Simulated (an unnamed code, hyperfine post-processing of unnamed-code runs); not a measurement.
## Hyperfine shifts in MnS2 (Hauerite) from spin-polarised DFT

How far does Mn shift the 33S resonances of MnS2 (Hauerite) at 340 K?

Calculated with the unnamed code; DFT, PBEsol+U, plane-wave PAW, default files (PAW set soft_2), collinear spin, scalar-relativistic.

### 1. Set-up

Symmetry: Pa-3, No. 205, cubic system. The conventional cell has a = 6.097 Å, b = 6.097 Å, c = 6.097 Å, α = 90.00°, β = 90.00°, γ = 90.00°. Nearest to Mn lie 6 S at 2.59 Å. S has 1 S at 2.09 Å and 3 Mn at 2.59 Å nearest. Farther neighbours and most contacts between anions are not listed.

The cell is an entry of the Crystallography Open Database; it need not be the form that is stable at ambient conditions. The atoms were relaxed beforehand at this level of theory at fixed cell, with all moments parallel.

### 2. All moments parallel

The hyperfine field is read from the state with all Mn moments parallel, which stands for the saturated paramagnet. A Hubbard U holds the open shell closer to the ion than the plain functional does, which changes how much spin reaches the ligands.

File input.yaml:

```yaml
crystal:
  lattice:
    - [6.097, 0.0, 0.0]
    - [0.0, 6.097, 0.0]
    - [0.0, 0.0, 6.097]
  atoms:
    - { symbol: Mn, position: [0.0, 0.5, 0.5], spin: 3.0 }
    - { symbol: Mn, position: [0.5, 0.5, 0.0], spin: 3.0 }
    - { symbol: Mn, position: [0.5, 0.0, 0.5], spin: 3.0 }
    - { symbol: Mn, position: [0.0, 0.0, 0.0], spin: 3.0 }
    - { symbol: S, position: [0.4010384301, 0.0989615699, 0.9010384301] }
    - { symbol: S, position: [0.0989615699, 0.9010384301, 0.4010384301] }
    - { symbol: S, position: [0.9010384301, 0.4010384301, 0.0989615699] }
    - { symbol: S, position: [0.5989615699, 0.5989615699, 0.5989615699] }
    - { symbol: S, position: [0.5989615699, 0.9010384301, 0.0989615699] }
    - { symbol: S, position: [0.9010384301, 0.0989615699, 0.5989615699] }
    - { symbol: S, position: [0.0989615699, 0.5989615699, 0.9010384301] }
    - { symbol: S, position: [0.4010384301, 0.4010384301, 0.4010384301] }
magnetization:
  spin_polarized: true
kpoints:
  mp_grid: { grid: [4, 4, 4] }
scf:
  lower_state_search: "off"
  occupations: { method: fermi_dirac, width: 0.02 }
hamiltonian:
  xc: pbesol
  hubbard: [{ species: Mn, l: d, u_eff: 3.9 }]
output:
  efg:
    contact_densities: true
    quadrupole_moments_barn: { Mn: 0.33, S: -0.0694 }
  forces: false
  write_density: true
  write_potential: true
  elf: true
  volumetric_format: npy
```

Started as:

```sh
$ dft run input.yaml --threads 4 --pin off --max-ram 8192MiB --backend cpu --events-out ev --progress --plain --runs-dir out
```

Numbers of over 12 decimals in the logs are rounded to 6 here.

What it wrote:

```text
[a pick of lines, long numbers rounded; other set-up, energy and force rows are left out]
Functional definition: PBEsol
Crystal: 12 atoms, lattice volume = 226.646 Å³
Basis set: ecut = 420 eV, 4385 PW (Γ)
Symmetry: 24 space group operations
Magnetic group: BNS 205.33 (UNI 1535), of the structure as read, at distance tolerance 6.1e-5 Å
k-points: 11 of 64
Functional: x = pbesol(κ = 0.804, μ = 0.123457), c = pbesol(β = 0.046)
SCF iter   1: F=—  HF=-22551.020673 eV  |F-HF|=—  |Δ(HF+E_count)|=         —  Δρ=1.01e-1 (↑1.01e-1 ↓5.39e-2)  dr2=1.04e1  dr2_m=1.14e1  M=18.578 μB ∫|m|=18.578 μB  β_m=0.30  ethr=3.10e-3  ⟨swp⟩=6.2  Hψ=5664  notcnv=0
preconditioner: auto → Kerker (q_TF=auto, 2.411 Å⁻¹)  [metal: Δε(μ)=0.019 eV  Ē_g=7.867 eV  σ=0.020 eV  W_gap=0.22  n_scr=56 (ndim 8)  ℏωp=21.5 eV  f_vac=0.000  D(μ)=19.46/eV (n_scr^D=250)]
SCF iter   2: F=—  HF=-22551.713211 eV  |F-HF|=—  |Δ(HF+E_count)|=   6.93e-1  Δρ=6.74e-2 (↑6.74e-2 ↓6.07e-2)  dr2=1.93e0  dr2_m=8.03e0  M=19.850 μB ∫|m|=19.851 μB  β_m=0.30  ethr=3.10e-3  ⟨swp⟩=3.0  Hψ=2947  notcnv=0  defer=134
SCF iter   3: F=—  HF=-22552.901495 eV  |F-HF|=—  |Δ(HF+E_count)|=    1.19e0  Δρ=4.87e-2 (↑4.87e-2 ↓4.63e-2)  dr2=1.05e0  dr2_m=4.39e0  M=19.999 μB ∫|m|=20.000 μB  β_m=0.65  ethr=1.79e-3  ⟨swp⟩=1.9  Hψ=1841  notcnv=0  defer=135
SCF iter   4: F=—  HF=-22554.278851 eV  |F-HF|=—  |Δ(HF+E_count)|=    1.38e0  Δρ=3.67e-3 (↑2.75e-3 ↓3.67e-3)  dr2=5.64e-2  dr2_m=5.51e-3  M=20.000 μB ∫|m|=20.001 μB  β_m=0.63  ethr=9.69e-4  ⟨swp⟩=3.1  Hψ=3232  notcnv=0  defer=130
SCF iter   5: F=—  HF=-22554.271881 eV  |F-HF|=—  |Δ(HF+E_count)|=   6.97e-3  Δρ=1.90e-3 (↑1.90e-3 ↓1.64e-3)  dr2=1.46e-2  dr2_m=3.36e-3  M=20.000 μB ∫|m|=20.001 μB  β_m=0.73  ethr=5.23e-5  ⟨swp⟩=2.9  Hψ=3277  notcnv=0  defer=136
SCF iter   6: F=—  HF=-22554.276739 eV  |F-HF|=—  |Δ(HF+E_count)|=   4.86e-3  Δρ=7.78e-4 (↑5.40e-4 ↓7.78e-4)  dr2=3.99e-3  dr2_m=2.52e-4  M=20.000 μB ∫|m|=20.001 μB  β_m=0.86  ethr=1.35e-5  ⟨swp⟩=3.0  Hψ=2286  notcnv=0  defer=136
SCF iter   7: F=—  HF=-22554.278008 eV  |F-HF|=—  |Δ(HF+E_count)|=   1.27e-3  Δρ=1.57e-4 (↑1.27e-4 ↓1.57e-4)  dr2=1.91e-4  dr2_m=7.71e-6  M=20.000 μB ∫|m|=20.001 μB  β_m=0.93  ethr=3.70e-6  ⟨swp⟩=2.3  Hψ=2273  notcnv=0  defer=136
SCF iter   8: F=—  HF=-22554.278127 eV  |F-HF|=—  |Δ(HF+E_count)|=   1.19e-4  Δρ=3.99e-5 (↑3.06e-5 ↓3.99e-5)  dr2=1.33e-5  dr2_m=2.64e-7  M=20.000 μB ∫|m|=20.001 μB  β_m=0.97  ethr=1.77e-7  ⟨swp⟩=2.1  Hψ=2282  notcnv=0  defer=136
SCF iter   9: F=—  HF=-22554.278046 eV  |F-HF|=—  |Δ(HF+E_count)|=   8.06e-5  Δρ=9.23e-6 (↑9.23e-6 ↓7.30e-6)  dr2=4.20e-7  dr2_m=6.42e-8  M=20.000 μB ∫|m|=20.001 μB  β_m=0.98  ethr=1.23e-8  ⟨swp⟩=2.0  Hψ=2183  notcnv=0  defer=136
SCF iter  10: F=-22554.278047 eV  HF=-22554.278047 eV  |F-HF|=2.36e-10  |Δ(HF+E_count)|=   2.34e-7  Δρ=2.95e-6 (↑2.95e-6 ↓2.85e-6)  dr2=4.81e-8  dr2_m=3.56e-10  M=20.000 μB ∫|m|=20.001 μB  ethr=9.26e-11  ⟨swp⟩=10.3  Hψ=5738  notcnv=0
SCF 1 converged in 10 iterations: F = -22554.278047 eV  dr2 = 4.81e-8
SCF converged after 10 iterations
Magnetization: 20.0000 μB (64.0000 up, 44.0000 down)
Absolute magnetization: 20.0011 μB (∫|ρ↑−ρ↓|, with the PAW one-centre terms)
Per-site moments (μB) at R_I (Å): [(4.438782, 1.068269), (4.438782, 1.068269), (4.438782, 1.068269), (4.438782, 1.068269), (0.047544, 0.862179), (0.047544, 0.862179), (0.047544, 0.862179), (0.047544, 0.862179), (0.047544, 0.862179), (0.047544, 0.862179), (0.047544, 0.862179), (0.047544, 0.862179)]
Free energy (F): -22554.278047 eV
Fermi energy:    9.320656 eV
--- PAW observables at the nuclei: V_zz in 10²¹ V/m², potentials from the cell's mean, atoms counted from 1 ---
  atom   1  Mn V_zz =    +0.590730   η = 0.0000   by run symmetry: allowed   C_q = +4.7137 MHz
            electrostatic potential = -3027.046359 V   contact ρ = 87580.310011 e/Å³   contact ρ_s (e/Å³): all electrons -2.811001, valence +6.833251
  atom   2  Mn V_zz =    +0.590730   η = 0.0000   by run symmetry: allowed   C_q = +4.7137 MHz
            electrostatic potential = -3027.046359 V   contact ρ = 87580.310011 e/Å³   contact ρ_s (e/Å³): all electrons -2.811001, valence +6.833251
  atom   3  Mn V_zz =    +0.590730   η = 0.0000   by run symmetry: allowed   C_q = +4.7137 MHz
            electrostatic potential = -3027.046359 V   contact ρ = 87580.310011 e/Å³   contact ρ_s (e/Å³): all electrons -2.811001, valence +6.833251
  atom   4  Mn V_zz =    +0.590730   η = 0.0000   by run symmetry: allowed   C_q = +4.7137 MHz
            electrostatic potential = -3027.046359 V   contact ρ = 87580.310011 e/Å³   contact ρ_s (e/Å³): all electrons -2.811001, valence +6.833251
  atom   5  S  V_zz =   +24.022271   η = 0.0000   by run symmetry: allowed   C_q = -40.3114 MHz
            electrostatic potential = -1633.214813 V   contact ρ = 19702.003801 e/Å³   contact ρ_s (e/Å³): all electrons +1.550534, valence +1.551601
  atom   6  S  V_zz =   +24.022271   η = 0.0000   by run symmetry: allowed   C_q = -40.3114 MHz
            electrostatic potential = -1633.214813 V   contact ρ = 19702.003801 e/Å³   contact ρ_s (e/Å³): all electrons +1.550534, valence +1.551601
  atom   7  S  V_zz =   +24.022271   η = 0.0000   by run symmetry: allowed   C_q = -40.3114 MHz
            electrostatic potential = -1633.214813 V   contact ρ = 19702.003801 e/Å³   contact ρ_s (e/Å³): all electrons +1.550534, valence +1.551601
  atom   8  S  V_zz =   +24.022271   η = 0.0000   by run symmetry: allowed   C_q = -40.3114 MHz
            electrostatic potential = -1633.214813 V   contact ρ = 19702.003801 e/Å³   contact ρ_s (e/Å³): all electrons +1.550534, valence +1.551601
  atom   9  S  V_zz =   +24.022271   η = 0.0000   by run symmetry: allowed   C_q = -40.3114 MHz
            electrostatic potential = -1633.214813 V   contact ρ = 19702.003801 e/Å³   contact ρ_s (e/Å³): all electrons +1.550534, valence +1.551601
  atom  10  S  V_zz =   +24.022271   η = 0.0000   by run symmetry: allowed   C_q = -40.3114 MHz
            electrostatic potential = -1633.214813 V   contact ρ = 19702.003801 e/Å³   contact ρ_s (e/Å³): all electrons +1.550534, valence +1.551601
  atom  11  S  V_zz =   +24.022271   η = 0.0000   by run symmetry: allowed   C_q = -40.3114 MHz
            electrostatic potential = -1633.214813 V   contact ρ = 19702.003801 e/Å³   contact ρ_s (e/Å³): all electrons +1.550534, valence +1.551601
  atom  12  S  V_zz =   +24.022271   η = 0.0000   by run symmetry: allowed   C_q = -40.3114 MHz
            electrostatic potential = -1633.214813 V   contact ρ = 19702.003801 e/Å³   contact ρ_s (e/Å³): all electrons +1.550534, valence +1.551601
--- Band table (eV; the first three rows and the last of 22) ---
  k-point 0 ↑: bands = ["-73.3162", "-73.3162", "-73.3162", "-73.3162", "-42.1875", "-42.1875", "-42.1875", "-42.1875", "-42.1797", "-42.1797", "-42.1797", "-42.1793", "-42.1793", "-42.1791", "-42.1791", "-42.1791", "-7.4476", "-6.6713", "-6.6713", "-6.6713", "-3.1191", "-3.1191", "-3.1191", "-2.5863", "1.6987", "1.6987", "1.6987", "2.5751", "2.6006", "2.6006", "2.6006", "2.6619", "2.6619", "2.9755", "2.9755", "2.975 [...]
  k-point 1 ↑: bands = ["-73.3162", "-73.3162", "-73.3162", "-73.3162", "-42.1875", "-42.1875", "-42.1875", "-42.1875", "-42.1796", "-42.1796", "-42.1796", "-42.1794", "-42.1793", "-42.1792", "-42.1792", "-42.1792", "-7.3347", "-6.7827", "-6.6479", "-6.6473", "-3.1568", "-3.1398", "-3.1059", "-2.7433", "1.7084", "1.7589", "1.7640", "2.1211", "2.3895", "2.6081", "2.6279", "2.6653", "2.6834", "2.6868", "2.8455", "2.854 [...]
  k-point 2 ↑: bands = ["-73.3162", "-73.3162", "-73.3162", "-73.3162", "-42.1875", "-42.1875", "-42.1875", "-42.1875", "-42.1796", "-42.1796", "-42.1795", "-42.1795", "-42.1793", "-42.1793", "-42.1792", "-42.1792", "-7.0584", "-7.0584", "-6.6232", "-6.6232", "-3.1750", "-3.1750", "-2.9948", "-2.9948", "1.7321", "1.7321", "1.7723", "1.7723", "2.3893", "2.3893", "2.6498", "2.6498", "2.7341", "2.7341", "2.8987", "2.898 [...]
  k-point 10 ↓: bands = ["-68.4498", "-68.4498", "-68.4498", "-68.4498", "-37.3973", "-37.3973", "-37.3973", "-37.3973", "-37.3961", "-37.3961", "-37.3961", "-37.3961", "-37.3960", "-37.3960", "-37.3960", "-37.3960", "-6.6234", "-6.6234", "-6.6234", "-6.6234", "-3.0483", "-3.0483", "-3.0483", "-3.0483", "2.9004", "2.9004", "2.9004", "2.9004", "3.1403", "3.1403", "3.1403", "3.1403", "4.7447", "4.7447", "4.7447", "4.74 [...]
Occupation matrices written to <dir>
```

It took 7.7 s on 4 threads of Arm Neoverse V2, shared host; peak memory 0.94 GiB; 28 s of CPU time.

The cell holds 20.00 μB on 4 Mn, so S = 2.50. The contact field is B = (2μ₀/3) μB ρ_s, 7.769 T for 1 e/Å³, and A_iso = γB/(2πS) sums over all ions. The valence part leaves out the polarisation of the shells that the files keep in the core (H has none; for Li and Na most or all inner electrons count as valence):

| site | atom | atoms in cell | links to Mn | field (T) | valence part (T) | A_iso (MHz) |
| --- | --- | --- | --- | --- | --- | --- |
| S | 5 | 8 | bonded to 3 Mn at 2.59 Å | 12.0 | 12.1 | 15.8 |

Spin density in the ac plane at fractional y = 0.000, with atoms of Mn within 0.2 Å of it.

Ten even steps from '0' (0.0 e/Å³) to '9' (7.6 e/Å³), each cell a mean:
```
62000000000000014
10000000000000001
00000000000000000
00000000000000000
00000000000000000
00000000000000000
00000000110000000
00000002651000000
00000003961000000
00000001320000000
00000000000000000
00000000000000000
00000000000000000
00000000000000000
00000000000000000
31000000000000002
93000000000000016
```
Columns run along a (6.1 Å), rows up along c (6.1 Å). Atoms in or near the plane, at fractional coordinates: Mn at (0.50, 0.50), Mn at (0.00, 0.00).

### 3. Spin flips

Above the ordering point the moments are not free: their couplings set the Weiss constant, which scales every shift. Reversing one ion measures these couplings, and shows at once how much of each shift that ion sends.

Changes to input.yaml since step 2:

```diff
@@ -6,6 +6,6 @@
   atoms:
-    - { symbol: Mn, position: [0.0, 0.5, 0.5], spin: 3.0 }
-    - { symbol: Mn, position: [0.5, 0.5, 0.0], spin: 3.0 }
-    - { symbol: Mn, position: [0.5, 0.0, 0.5], spin: 3.0 }
-    - { symbol: Mn, position: [0.0, 0.0, 0.0], spin: 3.0 }
+    - { symbol: Mn, position: [0.0, 0.5, 0.5], spin: -4.4 }
+    - { symbol: Mn, position: [0.5, 0.5, 0.0], spin: 4.4 }
+    - { symbol: Mn, position: [0.5, 0.0, 0.5], spin: 4.4 }
+    - { symbol: Mn, position: [0.0, 0.0, 0.0], spin: 4.4 }
     - { symbol: S, position: [0.4010384301, 0.0989615699, 0.9010384301] }
@@ -33,5 +33 @@
   forces: false
-  write_density: true
-  write_potential: true
-  elf: true
-  volumetric_format: npy
```

What it wrote:

```text
[a pick of lines, long numbers rounded; other set-up, energy and force rows are left out]
[...]
atom   1  Mn V_zz =    +0.523399   η = 0.0000   by run symmetry: allowed   C_q = +4.1764 MHz
[...]
atom   2  Mn V_zz =    +0.559222   η = 0.0119   by run symmetry: allowed   C_q = +4.4622 MHz
[...]
atom   3  Mn V_zz =    +0.559222   η = 0.0119   by run symmetry: allowed   C_q = +4.4622 MHz
[...]
atom   4  Mn V_zz =    +0.559222   η = 0.0119   by run symmetry: allowed   C_q = +4.4622 MHz
[...]
atom   5  S  V_zz =   +23.997329   η = 0.0000   by run symmetry: allowed   C_q = -40.2695 MHz
[...]
atom   6  S  V_zz =   +23.827146   η = 0.0035   by run symmetry: allowed   C_q = -39.9840 MHz
[...]
atom   7  S  V_zz =   +23.827146   η = 0.0035   by run symmetry: allowed   C_q = -39.9840 MHz
[...]
atom   8  S  V_zz =   +23.827146   η = 0.0035   by run symmetry: allowed   C_q = -39.9840 MHz
[...]
atom   9  S  V_zz =   +23.997329   η = 0.0000   by run symmetry: allowed   C_q = -40.2695 MHz
[...]
atom  10  S  V_zz =   +23.827146   η = 0.0035   by run symmetry: allowed   C_q = -39.9840 MHz
[...]
atom  11  S  V_zz =   +23.827146   η = 0.0035   by run symmetry: allowed   C_q = -39.9840 MHz
[...]
atom  12  S  V_zz =   +23.827146   η = 0.0035   by run symmetry: allowed   C_q = -39.9840 MHz
[...]
Occupation matrices written to <dir>
```

It took 7.8 s on 4 threads; peak memory 0.99 GiB; 29 s of CPU time.

The parallel state has -22554.2780 eV at zero smearing. Each flip reverses one ion with all its periodic images. It gives an energy and, by half the change of the contact field, the share of that set of ions in each shift at 340 K (ppm; atoms of one site can get unlike shares):

| atom reversed | energy (eV) | change (meV) | S |
| --- | --- | --- | --- |
| Mn1 | -22554.4506 | -172.6 | 995 / 18100 |

In mean-field theory Θ = ΔE (S + 1) / (6 S k_B): Θ = -467 K. Couplings between an ion and its own images are missing, but in this cell they lie beyond the nearest magnetic neighbours. Θ = 0 is used for the shifts.

### 4. The ladder of functionals

Spin transfer to the ligands hangs on how far the functional delocalises the open shell, so other levels show how much the fields depend on it.

Contact fields (T) with all moments parallel; times on 4 threads of Arm Neoverse V2, shared host.

| level | moment (μB) | time | S |
| --- | --- | --- | --- |
| PBEsol +U Mn 3.9 eV | 20.00 | 7.7 s | 12.0 |
| PBEsol +U Mn 3 eV | 20.00 | 7.1 s | 12.9 |
| PBEsol +U Mn 5 eV | 20.00 | 5.8 s | 11.0 |

### 5. Shifts at temperature

The shift is δ = B · g μB (S + 1) / (3 k_B (T − Θ)) with g = 2; at 340 K and Θ = 0 K one tesla gives 4610 ppm. The anisotropy is a sum over point dipoles on the Mn ions, scaled alike; on atoms bound to Mn, spin in their own p shell adds an anisotropy that this leaves out.

| site | nucleus | δ_iso (ppm) | with the calculated Θ | reduced anisotropy (ppm) | asymmetry |
| --- | --- | --- | --- | --- | --- |
| S | 33S | 55500 | 23400 | -1890 | 0.00 |

The reduced anisotropy is δ_zz − δ_iso, with zz the principal value farthest from δ_iso. The Weiss constant adds its own doubt: exchange couplings from semilocal functionals with a U can miss even their sign, and a Θ lower by 100 K would lower every shift by 23 %.

### 6. A run that failed

One trial run was spoilt on purpose (too few SCF iterations).

Changes to input.yaml since step 3:

```diff
@@ -6,6 +6,6 @@
   atoms:
-    - { symbol: Mn, position: [0.0, 0.5, 0.5], spin: -4.4 }
-    - { symbol: Mn, position: [0.5, 0.5, 0.0], spin: 4.4 }
-    - { symbol: Mn, position: [0.5, 0.0, 0.5], spin: 4.4 }
-    - { symbol: Mn, position: [0.0, 0.0, 0.0], spin: 4.4 }
+    - { symbol: Mn, position: [0.0, 0.5, 0.5], spin: 3.0 }
+    - { symbol: Mn, position: [0.5, 0.5, 0.0], spin: 3.0 }
+    - { symbol: Mn, position: [0.5, 0.0, 0.5], spin: 3.0 }
+    - { symbol: Mn, position: [0.0, 0.0, 0.0], spin: 3.0 }
     - { symbol: S, position: [0.4010384301, 0.0989615699, 0.9010384301] }
@@ -25,2 +25,3 @@
   occupations: { method: fermi_dirac, width: 0.02 }
+  max_iter: 3
 hamiltonian:
@@ -32,2 +33,2 @@
     quadrupole_moments_barn: { Mn: 0.33, S: -0.0694 }
-  forces: false
+  forces: true
```

What it wrote:

```text
Mn: projections on atomic orbitals take those of the free atom [Ne] 3s2 3p6 3d5 4s2, of charge +0.00 (hamiltonian.pseudopotentials.projection_atoms); the dataset's partial waves leave at most 9.0e-7 of an orbital's norm unspanned inside its sphere
S: projections on atomic orbitals take those of the free atom [Ne] 3s2 3p4, of charge +0.00 (hamiltonian.pseudopotentials.projection_atoms); the dataset's partial waves leave at most 1.6e-7 of an orbital's norm unspanned inside its sphere
Engine: dft, aarch64-unknown-linux-gnu
Pseudopotentials: kind: paw
Pseudopotential: Mn, paw, valence charge 15, recommended cutoff 420 eV (normal), Mn.paw
Pseudopotential: S, paw, valence charge 6, recommended cutoff 420 eV (normal), S.paw
[... 1 set-up line as in the run before ...]
  exchange = pbesol_x
  correlation = pbesol_c
Crystal: 12 atoms, lattice volume = 226.646 Å³
Basis set: ecut = 420 eV, 4385 PW (Γ), exchange–correlation on 90×90×90 points (8 copies of the dense FFT grid, shifted against one another)
Bands: 72, of which v1, the nominal top of the filled ones, is band 54 counted from 1 (53 counted from 0)
[...]
Mixer restart at iter 2: flushing history
spin-set hold released at iteration 2 (the charge has settled, or the pull on large starting moments outlasts its swing): the magnetisation degrees of freedom join the quasi-Newton model from the next iteration; the mixer history was flushed
SCF iter   3: F=—  HF=-22552.901628 eV  |F-HF|=—  |Δ(HF+E_count)|=    1.19e0  Δρ=4.86e-2 (↑4.86e-2 ↓4.63e-2)  dr2=1.04e0  dr2_m=4.39e0  M=19.999 μB ∫|m|=20.000 μB  β_m=0.65  ethr=1.80e-3  ⟨swp⟩=1.0  Hψ=3633  notcnv=0
Occupation matrices written to <dir>
Error: did not converge after 3 iterations: magnetization_residual = 4.39e0 (threshold 1.00e-7), under the density mixer `msr1`, which `scf.mixing.algorithm: auto` chose by the deck's other keys (type `scf.mixing.algorithm: msr1` to keep it); raise `scf.max_iter`, which need not help a stalled SCF, or adjust the mixing (`scf.mixing`) or, under a smearing, its width (`scf.occupations.width`, in either direction: another width is another result); this SCF holds its density and magnetisation to the symmetry operations that it keeps, and cannot end on a state that breaks one of them: if the state sought breaks one, re-run with `crystal.symmetry.detect: [rest of the remark cut]
```

Run time: 3.4 s. Hardware: 4 threads; peak memory 0.89 GiB.

It did not converge. It gives no fields.

### 7. Results

```
spin of Mn                                   : 2.50
Weiss constant, mean field (rough, not used) : -467 K
33S contact shift at 340 K, Θ = 0 K          : 55500 ppm
```

What this shows: At 340 K the Mn moments shift 33S on S by 55500 ppm, scaled with a pure Curie law. No measured Weiss constant is at hand, and the one from single flips is too rough to scale with, so the shifts are given for a pure Curie law; the couplings found are strong, so their size is uncertain by a factor of two or more. The calculated Θ of -467 K would multiply them by 0.42. Over the levels shown that keep the moment, the field at S runs from 11.0 T (PBEsol +U Mn 5 eV) to 12.9 T (PBEsol +U Mn 3 eV). 1 further run of this session (trial settings, or flips that did not finish) is not shown. All this holds only well above the ordering temperature and the strongest exchange, neither of which is computed. The orbital (chemical) shift and the pseudocontact shift from g anisotropy are not included. Couplings this strong may order the moments above this temperature, where no paramagnetic shift is seen. For anions bound to the magnetic ion the point-dipole anisotropy lacks the spin in their own p orbitals, and their lines are broad and relax fast. The dipole sum is for a spherical crystallite; bulk susceptibility, which broadens real lines, and quadrupolar couplings are left out.

[Logs are printed without paths, hosts, clocks, repeated set-up lines and the standing remarks that a program may print on its own settings, such as how far it seeks lower states.]

[Hosts, paths, dates, database ids (printed as entryN), source tags and the programs' standing remarks are cut or masked in the printed files.]
